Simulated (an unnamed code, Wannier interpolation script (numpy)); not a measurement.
## Lu: Hall response under strain

How sensitive is the Hall response of Lu to the lattice?

Method: LDA, plane waves, spinors with spin–orbit coupling; Wannier interpolation on the unnamed code's states.

## (1) Starting point

Symmetry: P6_3/mmc, No. 194, hexagonal system. Conventional cell: a = 3.503 Å, b = 3.503 Å, c = 5.551 Å, α = 90.00°, β = 90.00°, γ = 120.00°. Nearest to Lu lie 12 Lu at 3.43 to 3.50 Å.

The cell is taken from the Crystallography Open Database. 

## (2) Self-consistent run, the unnamed code

Without spin–orbit coupling the spin Hall conductivity of a non-magnetic crystal vanishes, so the run uses two-component states. It also sets the energy scale for the windows of the Wannier step. A path through the zone is solved too, as a test for the model.

input.yaml

```yaml
crystal:
  lattice:
    - [3.5031, 0.0, 0.0]
    - [-1.75155, 3.033773592, 0.0]
    - [0.0, 0.0, 5.5509]
  atoms:
    - { symbol: Lu, position: [0.3333333333, 0.6666666667, 0.25] }
    - { symbol: Lu, position: [0.6666666667, 0.3333333333, 0.75] }
kpoints:
  mp_grid: { grid: [7, 7, 4] }
  band_path:
    path:
      - [0.0, 0.0, 0.0]
      - [0.5, 0.0, 0.0]
      - [0.3333333333, 0.3333333333, 0.0]
      - [0.0, 0.0, 0.0]
      - [0.0, 0.0, 0.5]
      - [0.5, 0.0, 0.5]
    npoints: 15
scf:
  occupations: { method: fermi_dirac, width: 0.05 }
  n_extra_bands: 32
  max_iter: 120
hamiltonian:
  xc: lda
magnetization:
  noncollinear: true
  spin_orbit: true
output:
  write_bands: true
  eigenvalues: true
checkpoint:
  write: ck
```

The run is started by

```bash
> dft run input.yaml --threads 4 --pin off --max-ram 9216MiB --backend cpu --events-out ev --progress --plain --runs-dir out
```

Numbers of over 12 decimals in the logs are rounded to 6 here.

What it wrote:

```text
scf.n_extra_bands = 32 over 50 filled bands (N_el = 50.0): the run solves 82 bands
Engine: dft, x86_64-unknown-linux-gnu
Pseudopotentials: kind: paw_fr
Pseudopotential: Lu, paw_fr, valence charge 25, recommended cutoff 420 eV (normal), Lu.paw#standard-fr
Functional definition: SPW92
  exchange = slater_x
  correlation = pw_c
[...]
k-point 0: bands = [... 46 lower, 10.7610, 10.7610, 13.7972, 13.7972, 15.1698, 15.1698, 15.4605, 15.4605, ... 28 higher]
  k-point 1: bands = [... 46 lower, 10.1875, 10.1875, 13.7765, 13.7765, 15.0449, 15.0449, 15.1165, 15.1165, ... 28 higher]
  k-point 2: bands = [... 46 lower, 8.9834, 8.9834, 14.2980, 14.2980, 14.2980, 14.2980, 15.1245, 15.1245, ... 28 higher]
  k-point 23: bands = [... 46 lower, 12.0809, 12.0809, 13.1433, 13.1433, 13.2000, 13.2000, 13.6150, 13.6150, ... 28 higher]
[key lines of the parts left out:]
SCF converged after 9 iterations
Magnetization: |M| = 0.0000 μB,  M = (+0.0000, +0.0000, +0.0000) μB
Free energy (F): -29018.647218 eV
Fermi energy:    13.189691 eV
```

Elapsed: 10 s, on 4 threads of Intel Xeon 6975P-C (Granite Rapids), shared host; peak memory 0.83 GiB.

Numbers from this step:

```yaml
fermi_energy: 13.19 eV
```

The run, held to time reversal, converged; its Fermi energy lies at 13.19 eV on this program's zero.

## (3) Overlaps and projections

The dense sums are done on a tight-binding model made from this coarse mesh. The frozen window covers the Fermi energy, where the model has to be best; the outer window reaches high to give the trial orbitals states to project on.

Trial orbitals: Lu 6s, Lu 6p, Lu 5d and Lu 4f (64 spinor functions). The windows are counted from the Fermi energy of the run before: outer to 26.1 eV above it, frozen to 3.0 eV.

input.yaml, the sections that differ from step 2:

```yaml
kpoints:
  mp_grid: { grid: [7, 7, 4] }
checkpoint:
  read: ck
output:
  wannier:
    kmesh: [5, 5, 3]
    projections:
      - { species: Lu, l: s, shell: 6 }
      - { species: Lu, l: p, shell: 6 }
      - { species: Lu, l: d, shell: 5 }
      - { species: Lu, l: f, shell: 4 }
    seedname: w
    disentanglement: { window: [7.08, 39.25], frozen_window: [7.08, 16.19] }
# crystal, scf, hamiltonian, magnetization: as in step 2
```

What it wrote:

```text
Lu: projections on atomic orbitals take those of the free atom [Kr 4d10] 4f14 5s2 5p6 5d1 6s2, of charge +0.00 (hamiltonian.pseudopotentials.projection_atoms); the dataset's partial waves leave at most 6.8e-7 of an orbital's norm unspanned inside its sphere
[...]
k-point 0: bands = [... 46 lower, 10.7610, 10.7610, 13.7972, 13.7972, 15.1698, 15.1698, 15.4605, 15.4605, ... 28 higher]
  k-point 1: bands = [... 46 lower, 10.1875, 10.1875, 13.7765, 13.7765, 15.0449, 15.0449, 15.1165, 15.1165, ... 28 higher]
  k-point 2: bands = [... 46 lower, 8.9833, 8.9833, 14.2980, 14.2980, 14.2980, 14.2980, 15.1245, 15.1245, ... 28 higher]
  k-point 23: bands = [... 46 lower, 12.0809, 12.0809, 13.1433, 13.1433, 13.2000, 13.2000, 13.6150, 13.6150, ... 28 higher]
[key lines of the parts left out:]
SCF converged after 2 iterations
Magnetization: |M| = 0.0000 μB,  M = (+0.0000, +0.0000, +0.0000) μB
Free energy (F): -29018.647218 eV
Fermi energy:    13.189690 eV
```

Run time: 14 s. Hardware: 4 threads; peak memory 1.1 GiB; 41 s of CPU time.

The run warns that some states missed the solver's threshold; the test on the path below shows whether that reached the model.

The run wrote the overlaps, projections and energies for the next step.

## (4) Interpolation on dense meshes

The spin Berry curvature peaks sharply where spin–orbit coupling splits states near the Fermi energy, so the sum is repeated on finer meshes, and a temperature smooths the occupation step.

A script picks the subspace from the projections, lowers the spread by a short descent, and takes spin and orbital operators from the orthonormalised projections. Pairs of states closer than 0.02 eV are damped in the spin and orbital sums (the key broadening serves the optics alone). Meshes are rounded to multiples of the Wannier mesh, and the results are averaged over the point group, which imposes its zeros and equalities. The tops of the windows are set anew from the energies on the Wannier mesh. 

berry.in

```
seed = w
model = projections
fermi_energy = 13.18969
temperature = 300
threads = 4
electrons = 34
meshes = 15 15 9  35 35 21  50 50 30
reduce_mesh = true
outer_window = 7.08 38.46
frozen_window = 7.08 16.19
subspace_iterations = 15
spread_steps = 150
start = atomic
broadening = 0.2
bands_file = bands.tsv
path = 0 0 0  0.5 0 0  0.33333333 0.33333333 0  0 0 0  0 0 0.5  0.5 0 0.5
check_window = 1.5
```

The run is started by

```bash
> python berry.py berry.in
```

What it wrote:

```text
Wannier interpolation of Berry-phase quantities

 bands 108, functions 64, k-points 75 (5 5 3), neighbours 8
 states in the outer window: 86 to 90; frozen: 42 to 44
 subspace: Omega_I = 51.9065 A^2 after 15 iterations; least singular value of the projections 6.48e-02; spread descent 150 steps; share on the trial orbitals 0.9969
 total spread 67.3214 A^2
   n      centre (A)                     spread (A^2)
   1   -0.0710    1.3102    0.9346     1.6437
   2    0.0695    1.3167    1.8390     1.6383
   3    1.8197    1.7206    3.7069     1.6416
   4    1.6888    1.7142    3.7068     1.6258
   5    0.0578    2.3965    2.2033     1.8048
   6    0.1558    2.3724    0.6008     1.7432
[...]
sums are averaged over 48 operations of the point group (24 with time reversal)
 Fermi level of the model for 34 electrons at 300 K: 13.2040 eV (+14 meV from the typed one)

 bands on the path within 1.5 eV of the Fermi level: miss against the run's own, r.m.s. 16.4 meV, largest 88 meV (909 levels)
 model ready after 66 s

 anomalous Hall conductivity at the Fermi level (S/cm)
   mesh            T = 0: yz          zx          xy    |  T: yz          zx          xy       seconds   points summed
   15   15    9          0.0         0.0         0.0  |         0.0         0.0         0.0       5.8      2025
   35   35   21          0.0         0.0         0.0  |         0.0         0.0         0.0       8.5      2400
   50   50   30          0.0         0.0         0.0  |         0.0         0.0         0.0      16.7      6300
 mesh 15 15 9: spin Hall z:xy x:yz y:zx     615.8     212.3      84.5; orbital    2323.8    2034.6    1737.7; Nernst   0.000   0.000   0.000
 mesh 35 35 21: spin Hall z:xy x:yz y:zx     575.4     214.0      88.5; orbital    2299.7    2051.7    1759.7; Nernst   0.000   0.000   0.000
 mesh 50 50 30: spin Hall z:xy x:yz y:zx     568.5     210.0      88.5; orbital    2296.1    2061.3    1769.0; Nernst   0.000   0.000   0.000
 largest part removed by the averaging on the shifted mesh 15 15 9 (noise of model and mesh): ahc 22, shc 16, ohc 64

 at the Fermi level, T = 300 K: states below 34.000, density of states 3.621 /eV a cell
[...]
plasma energies xx yy zz (eV):    3.287    3.287    4.891
[...]
spin Hall conductivity ((hbar/e) S/cm); rows current, columns field
   x         0.0        0.0        0.0
             0.0        0.0      210.0
             0.0      -88.5        0.0
   y         0.0        0.0     -210.0
             0.0        0.0        0.0
            88.5        0.0        0.0
   z         0.0      568.5        0.0
          -568.5        0.0        0.0
             0.0        0.0        0.0
 orbital (atom-centred) Hall conductivity ((hbar/e) S/cm); rows current, columns field
   x         0.0        0.0        0.0
             0.0        0.0     2061.3
             0.0    -1769.0        0.0
   y         0.0        0.0    -2061.3
             0.0        0.0        0.0
          1769.0        0.0        0.0
   z         0.0     2296.1        0.0
         -2296.1        0.0        0.0
             0.0        0.0        0.0
[...]
done after 97 s
```

Wall time 97 s (4 threads); peak memory 0.9 GiB.

The model follows the run's bands within 1.5 eV of the Fermi energy to 16 meV r.m.s. and 88 meV at worst, inside the 50 and 400 meV that were set as limits.

On the meshes from coarse to fine the spin Hall component z:xy at 300 K reads 616, 575 and 568 (hbar/e) S/cm. The last step changes it by about 1 %, so at the Fermi energy the sum has settled for this model.

T = 300 K, mesh [50, 50, 30]. Spin Hall conductivity against shift of the Fermi energy, zero at the neutral filling; values in (hbar/e) S/cm:

```csv
shift of the Fermi energy (eV),z:xy,x:yz,y:zx
-1.50,239,162,133
-1.40,276,180,157
-1.30,324,203,184
-1.20,391,231,217
-1.10,488,260,253
-1.00,578,299,299
-0.90,655,368,373
-0.80,726,534,547
-0.65,739,998,921
-0.55,1016,818,709
-0.45,1104,653,570
-0.35,1216,484,393
-0.25,1135,374,231
-0.15,857,296,140
-0.05,651,231,96.8
0.00,568,210,88.5
0.05,498,198,97.2
0.15,287,215,218
0.25,17.8,526,494
0.35,52.8,405,362
0.45,30.8,218,208
0.55,-19.2,64.4,122
0.65,-59.4,-59.6,77.4
0.80,-98.4,-138,66.4
0.90,-139,-182,92.3
1.00,-213,-229,141
1.10,-315,-293,196
1.20,-330,-359,176
1.30,-368,-334,66.6
1.40,-392,-288,-109
1.50,-406,-274,-181
```

## (5) SCF on spinors, the unnamed code

The cell is changed (axial strain +0.080, counted from the unstrained cell), and the chain is run anew.

The cell differs from the one that the last finished run ended in (a 3.503 → 3.371 Å, b 3.503 → 3.371 Å, c 5.551 → 5.995 Å).

input.yaml, the sections that differ from step 3:

```yaml
crystal:
  lattice:
    - [3.37085955, 0.0, 0.0]
    - [-1.68542977, 2.91925, 0.0]
    - [0.0, 0.0, 5.994972]
  atoms:
    - { symbol: Lu, position: [0.3333333333, 0.6666666667, 0.25] }
    - { symbol: Lu, position: [0.6666666667, 0.3333333333, 0.75] }
kpoints:
  mp_grid: { grid: [7, 7, 4] }
  band_path:
    path:
      - [0.0, 0.0, 0.0]
      - [0.5000000004, 5.0e-10, 0.0]
      - [0.3333333336, 0.3333333336, 0.0]
      - [0.0, 0.0, 0.0]
      - [0.0, 0.0, 0.5]
      - [0.5000000004, 5.0e-10, 0.5]
    npoints: 15
output:
  write_bands: true
  eigenvalues: true
checkpoint:
  write: ck
# scf, hamiltonian, magnetization: as in step 3
```

The run is started by

```bash
> dft run input.yaml --threads 4 --pin off --max-ram 9216MiB --backend cpu --events-out ev --progress --plain --runs-dir out
```

What it wrote:

```text
[...]
Crystal: 2 atoms, lattice volume = 58.993 Å³
Basis set: ecut = 420 eV, 1161 PW (Γ)
Bands: 82, of which v1, the nominal top of the filled ones, is band 50 counted from 1 (49 counted from 0)
Symmetry: 24 space group operations + 24 with time reversal
[...]
k-points: 24 of 196
Projection manifold: j_resolved (fully-relativistic pseudo-atomic orbitals)
[...]
k-point 0: bands = [... 46 lower, 10.3016, 10.3016, 13.1357, 13.1357, 14.6479, 14.6479, 15.3280, 15.3280, ... 28 higher]
  k-point 1: bands = [... 46 lower, 9.7357, 9.7357, 13.2783, 13.2783, 14.3611, 14.3611, 15.3071, 15.3071, ... 28 higher]
  k-point 2: bands = [... 46 lower, 8.9582, 8.9582, 13.7583, 13.7583, 13.7583, 13.7583, 15.3878, 15.3878, ... 28 higher]
  k-point 23: bands = [... 46 lower, 12.2191, 12.2191, 13.2375, 13.2375, 13.2514, 13.2514, 13.7311, 13.7311, ... 28 higher]
[key lines of the parts left out:]
SCF converged after 9 iterations
Magnetization: |M| = 0.0000 μB,  M = (+0.0000, +0.0000, +0.0000) μB
Free energy (F): -29018.529969 eV
Fermi energy:    13.224030 eV
```

Wall time 10 s (4 threads); peak memory 0.82 GiB.

This step gave:

```
Fermi energy : 13.22 eV
```

The run, held to time reversal, converged; its Fermi energy lies at 13.22 eV on this program's zero.

## (6) Wannier functions

The Wannier step is made anew for this run.

Trial orbitals: Lu 6s, Lu 6p, Lu 5d and Lu 4f (64 spinor functions). The windows are counted from the Fermi energy of the run before: outer to 26.1 eV above it, frozen to 3.0 eV.

input.yaml, the sections that differ from step 5:

```yaml
kpoints:
  mp_grid: { grid: [7, 7, 4] }
checkpoint:
  read: ck
output:
  wannier:
    kmesh: [5, 5, 3]
    projections:
      - { species: Lu, l: s, shell: 6 }
      - { species: Lu, l: p, shell: 6 }
      - { species: Lu, l: d, shell: 5 }
      - { species: Lu, l: f, shell: 4 }
    seedname: w
    disentanglement: { window: [7.08, 39.28], frozen_window: [7.08, 16.22] }
# crystal, scf, hamiltonian, magnetization: as in step 5
```

What it wrote:

```text
[...]
Crystal: 2 atoms, lattice volume = 58.993 Å³
Basis set: ecut = 420 eV, 1161 PW (Γ)
Bands: 82, of which v1, the nominal top of the filled ones, is band 50 counted from 1 (49 counted from 0)
Symmetry: 24 space group operations + 24 with time reversal
[...]
k-points: 24 of 196
Projection manifold: j_resolved (fully-relativistic pseudo-atomic orbitals)
[...]
k-point 0: bands = [... 46 lower, 10.3016, 10.3016, 13.1357, 13.1357, 14.6479, 14.6479, 15.3280, 15.3280, ... 28 higher]
  k-point 1: bands = [... 46 lower, 9.7357, 9.7357, 13.2783, 13.2783, 14.3611, 14.3611, 15.3071, 15.3071, ... 28 higher]
  k-point 2: bands = [... 46 lower, 8.9581, 8.9581, 13.7583, 13.7583, 13.7583, 13.7583, 15.3878, 15.3878, ... 28 higher]
  k-point 23: bands = [... 46 lower, 12.2191, 12.2191, 13.2375, 13.2375, 13.2514, 13.2514, 13.7311, 13.7311, ... 28 higher]
[key lines of the parts left out:]
SCF converged after 2 iterations
Magnetization: |M| = 0.0000 μB,  M = (+0.0000, +0.0000, +0.0000) μB
Free energy (F): -29018.529969 eV
Fermi energy:    13.224027 eV
```

Elapsed: 16 s, on 4 threads; peak memory 1 GiB.

The run wrote the overlaps, projections and energies for the next step.

## (7) Berry-phase sums

The script again builds its own model from the overlaps and sums it.

berry.in

```
seed = w
model = projections
fermi_energy = 13.22403
temperature = 300
threads = 4
electrons = 34
meshes = 15 15 9  35 35 21  50 50 30
reduce_mesh = true
outer_window = 7.08 38.21
frozen_window = 7.08 16.22
subspace_iterations = 15
spread_steps = 150
start = atomic
l_leaves_out = 3 4  # p shells of the metals
broadening = 0.2
bands_file = bands.tsv
path = 0 0 0  0.5 5e-10 0  0.33333333 0.33333333 0  0 0 0  0 0 0.5  0.5 5e-10 0.5
check_window = 1.5
```

The run is started by

```bash
> python berry.py berry.in
```

What it wrote:

```text
Wannier interpolation of Berry-phase quantities

 bands 106, functions 64, k-points 75 (5 5 3), neighbours 8
 states in the outer window: 86 to 88; frozen: 40 to 44
 subspace: Omega_I = 51.8700 A^2 after 15 iterations; least singular value of the projections 5.47e-02; spread descent 150 steps; share on the trial orbitals 0.9968
 total spread 67.3216 A^2
   n      centre (A)                     spread (A^2)
   1    0.1726    1.2787    1.8763     1.5813
   2    0.1777    1.2736    1.8432     1.5868
   3    1.5141    1.6425    4.8845     1.5828
   4    1.5228    1.6504    4.9035     1.5856
   5    0.3589    2.4312    0.8503     1.6863
   6    0.2542    2.4810    0.8007     1.6965
[...]
sums are averaged over 48 operations of the point group (24 with time reversal)
 Fermi level of the model for 34 electrons at 300 K: 13.2114 eV (-13 meV from the typed one)

 bands on the path within 1.5 eV of the Fermi level: miss against the run's own, r.m.s. 21.8 meV, largest 118 meV (1028 levels)
 model ready after 81 s

 anomalous Hall conductivity at the Fermi level (S/cm)
   mesh            T = 0: yz          zx          xy    |  T: yz          zx          xy       seconds   points summed
   15   15    9          0.0         0.0         0.0  |         0.0         0.0         0.0       7.2      2025
   35   35   21          0.0         0.0         0.0  |         0.0         0.0         0.0       6.9      2400
   50   50   30          0.0         0.0         0.0  |         0.0         0.0         0.0      15.8      6300
 mesh 15 15 9: spin Hall z:xy x:yz y:zx    1326.6     221.5      73.2; orbital    3966.6    1990.4    1309.2; Nernst   0.000   0.000   0.000
 mesh 35 35 21: spin Hall z:xy x:yz y:zx    1327.3     232.4      71.5; orbital    4020.2    1998.4    1274.5; Nernst   0.000   0.000   0.000
 mesh 50 50 30: spin Hall z:xy x:yz y:zx    1328.8     236.6      71.3; orbital    4009.7    2013.8    1291.9; Nernst   0.000   0.000   0.000
 largest part removed by the averaging on the shifted mesh 15 15 9 (noise of model and mesh): ahc 3, shc 11, ohc 94

 at the Fermi level, T = 300 K: states below 34.000, density of states 4.078 /eV a cell
[...]
plasma energies xx yy zz (eV):    3.111    3.111    4.407
[...]
spin Hall conductivity ((hbar/e) S/cm); rows current, columns field
   x         0.0        0.0        0.0
             0.0        0.0      236.6
             0.0      -71.3        0.0
   y         0.0        0.0     -236.6
             0.0        0.0        0.0
            71.3        0.0        0.0
   z         0.0     1328.8        0.0
         -1328.8        0.0        0.0
             0.0        0.0        0.0
 orbital (atom-centred) Hall conductivity ((hbar/e) S/cm); rows current, columns field
   x         0.0        0.0        0.0
             0.0        0.0     2013.8
             0.0    -1291.9        0.0
   y         0.0        0.0    -2013.8
             0.0        0.0        0.0
          1291.9        0.0        0.0
   z         0.0     4009.7        0.0
         -4009.7        0.0        0.0
             0.0        0.0        0.0
[...]
done after 111 s
```

The job ended after 1.9 min (4 threads; peak memory 0.88 GiB; 3.5 min of CPU time).

The model follows the run's bands within 1.5 eV of the Fermi energy to 22 meV r.m.s. and 118 meV at worst, inside the 50 and 400 meV that were set as limits.

On the meshes from coarse to fine the spin Hall component z:xy at 300 K reads 1327, 1327 and 1329 (hbar/e) S/cm. The last step changes it by under 1 %, so at the Fermi energy the sum has settled for this model.

## (8) SCF on spinors, the unnamed code

The cell is changed (axial strain +0.040, counted from the unstrained cell), and the chain is run anew.

The cell differs from the one that the last finished run ended in (a 3.371 → 3.435 Å, b 3.371 → 3.435 Å, c 5.995 → 5.773 Å).

input.yaml, the sections that differ from step 6:

```yaml
crystal:
  lattice:
    - [3.43507217, 0.0, 0.0]
    - [-1.71753608, 2.97485976, 0.0]
    - [0.0, 0.0, 5.772936]
  atoms:
    - { symbol: Lu, position: [0.3333333333, 0.6666666667, 0.25] }
    - { symbol: Lu, position: [0.6666666667, 0.3333333333, 0.75] }
kpoints:
  mp_grid: { grid: [7, 7, 4] }
  band_path:
    path:
      - [0.0, 0.0, 0.0]
      - [0.5000000004, 5.0e-10, 0.0]
      - [0.3333333336, 0.3333333336, 0.0]
      - [0.0, 0.0, 0.0]
      - [0.0, 0.0, 0.5]
      - [0.5000000004, 5.0e-10, 0.5]
    npoints: 15
output:
  write_bands: true
  eigenvalues: true
checkpoint:
  write: ck
# scf, hamiltonian, magnetization: as in step 6
```

The run is started by

```bash
> dft run input.yaml --threads 4 --pin off --max-ram 9216MiB --backend cpu --events-out ev --progress --plain --runs-dir out
```

What it wrote:

```text
[...]
Crystal: 2 atoms, lattice volume = 58.993 Å³
Basis set: ecut = 420 eV, 1135 PW (Γ)
Bands: 82, of which v1, the nominal top of the filled ones, is band 50 counted from 1 (49 counted from 0)
Symmetry: 24 space group operations + 24 with time reversal
[...]
k-points: 24 of 196
Projection manifold: j_resolved (fully-relativistic pseudo-atomic orbitals)
[...]
k-point 0: bands = [... 46 lower, 10.5425, 10.5425, 13.4387, 13.4387, 15.0929, 15.0929, 15.2629, 15.2629, ... 28 higher]
  k-point 1: bands = [... 46 lower, 9.9604, 9.9604, 13.5199, 13.5199, 14.7424, 14.7424, 15.2020, 15.2020, ... 28 higher]
  k-point 2: bands = [... 46 lower, 8.9769, 8.9769, 14.0262, 14.0262, 14.0262, 14.0262, 15.2836, 15.2836, ... 28 higher]
  k-point 23: bands = [... 46 lower, 12.1421, 12.1421, 13.1968, 13.1968, 13.2216, 13.2216, 13.6641, 13.6641, ... 28 higher]
[key lines of the parts left out:]
SCF converged after 9 iterations
Magnetization: |M| = 0.0000 μB,  M = (+0.0000, +0.0000, +0.0000) μB
Free energy (F): -29018.599347 eV
Fermi energy:    13.218769 eV
```

Wall time 9.9 s (4 threads); peak memory 0.82 GiB; 37 s of CPU time.

Numbers from this step:

```yaml
fermi_energy: 13.22 eV
```

The run, held to time reversal, converged; its Fermi energy lies at 13.22 eV on this program's zero.

(Continued in part 2 of 2.)

[Logs and program files are shortened in this print: banners, set-up blocks, solver, clock and traceback lines can be left out without a mark of their own.]

[Logs are printed without paths, hosts, clocks, repeated set-up lines and the standing remarks that a program may print on its own settings, such as how far it seeks lower states.]

[Hosts, paths, dates, database ids (printed as entryN), source tags and the programs' standing remarks are cut or masked in the printed files.]

[Where a cell is said to come from a database of computed structures, the database is the Materials Project.]

[Lattice constants of own cells that a recipe calls measured were typed without a cited source.]
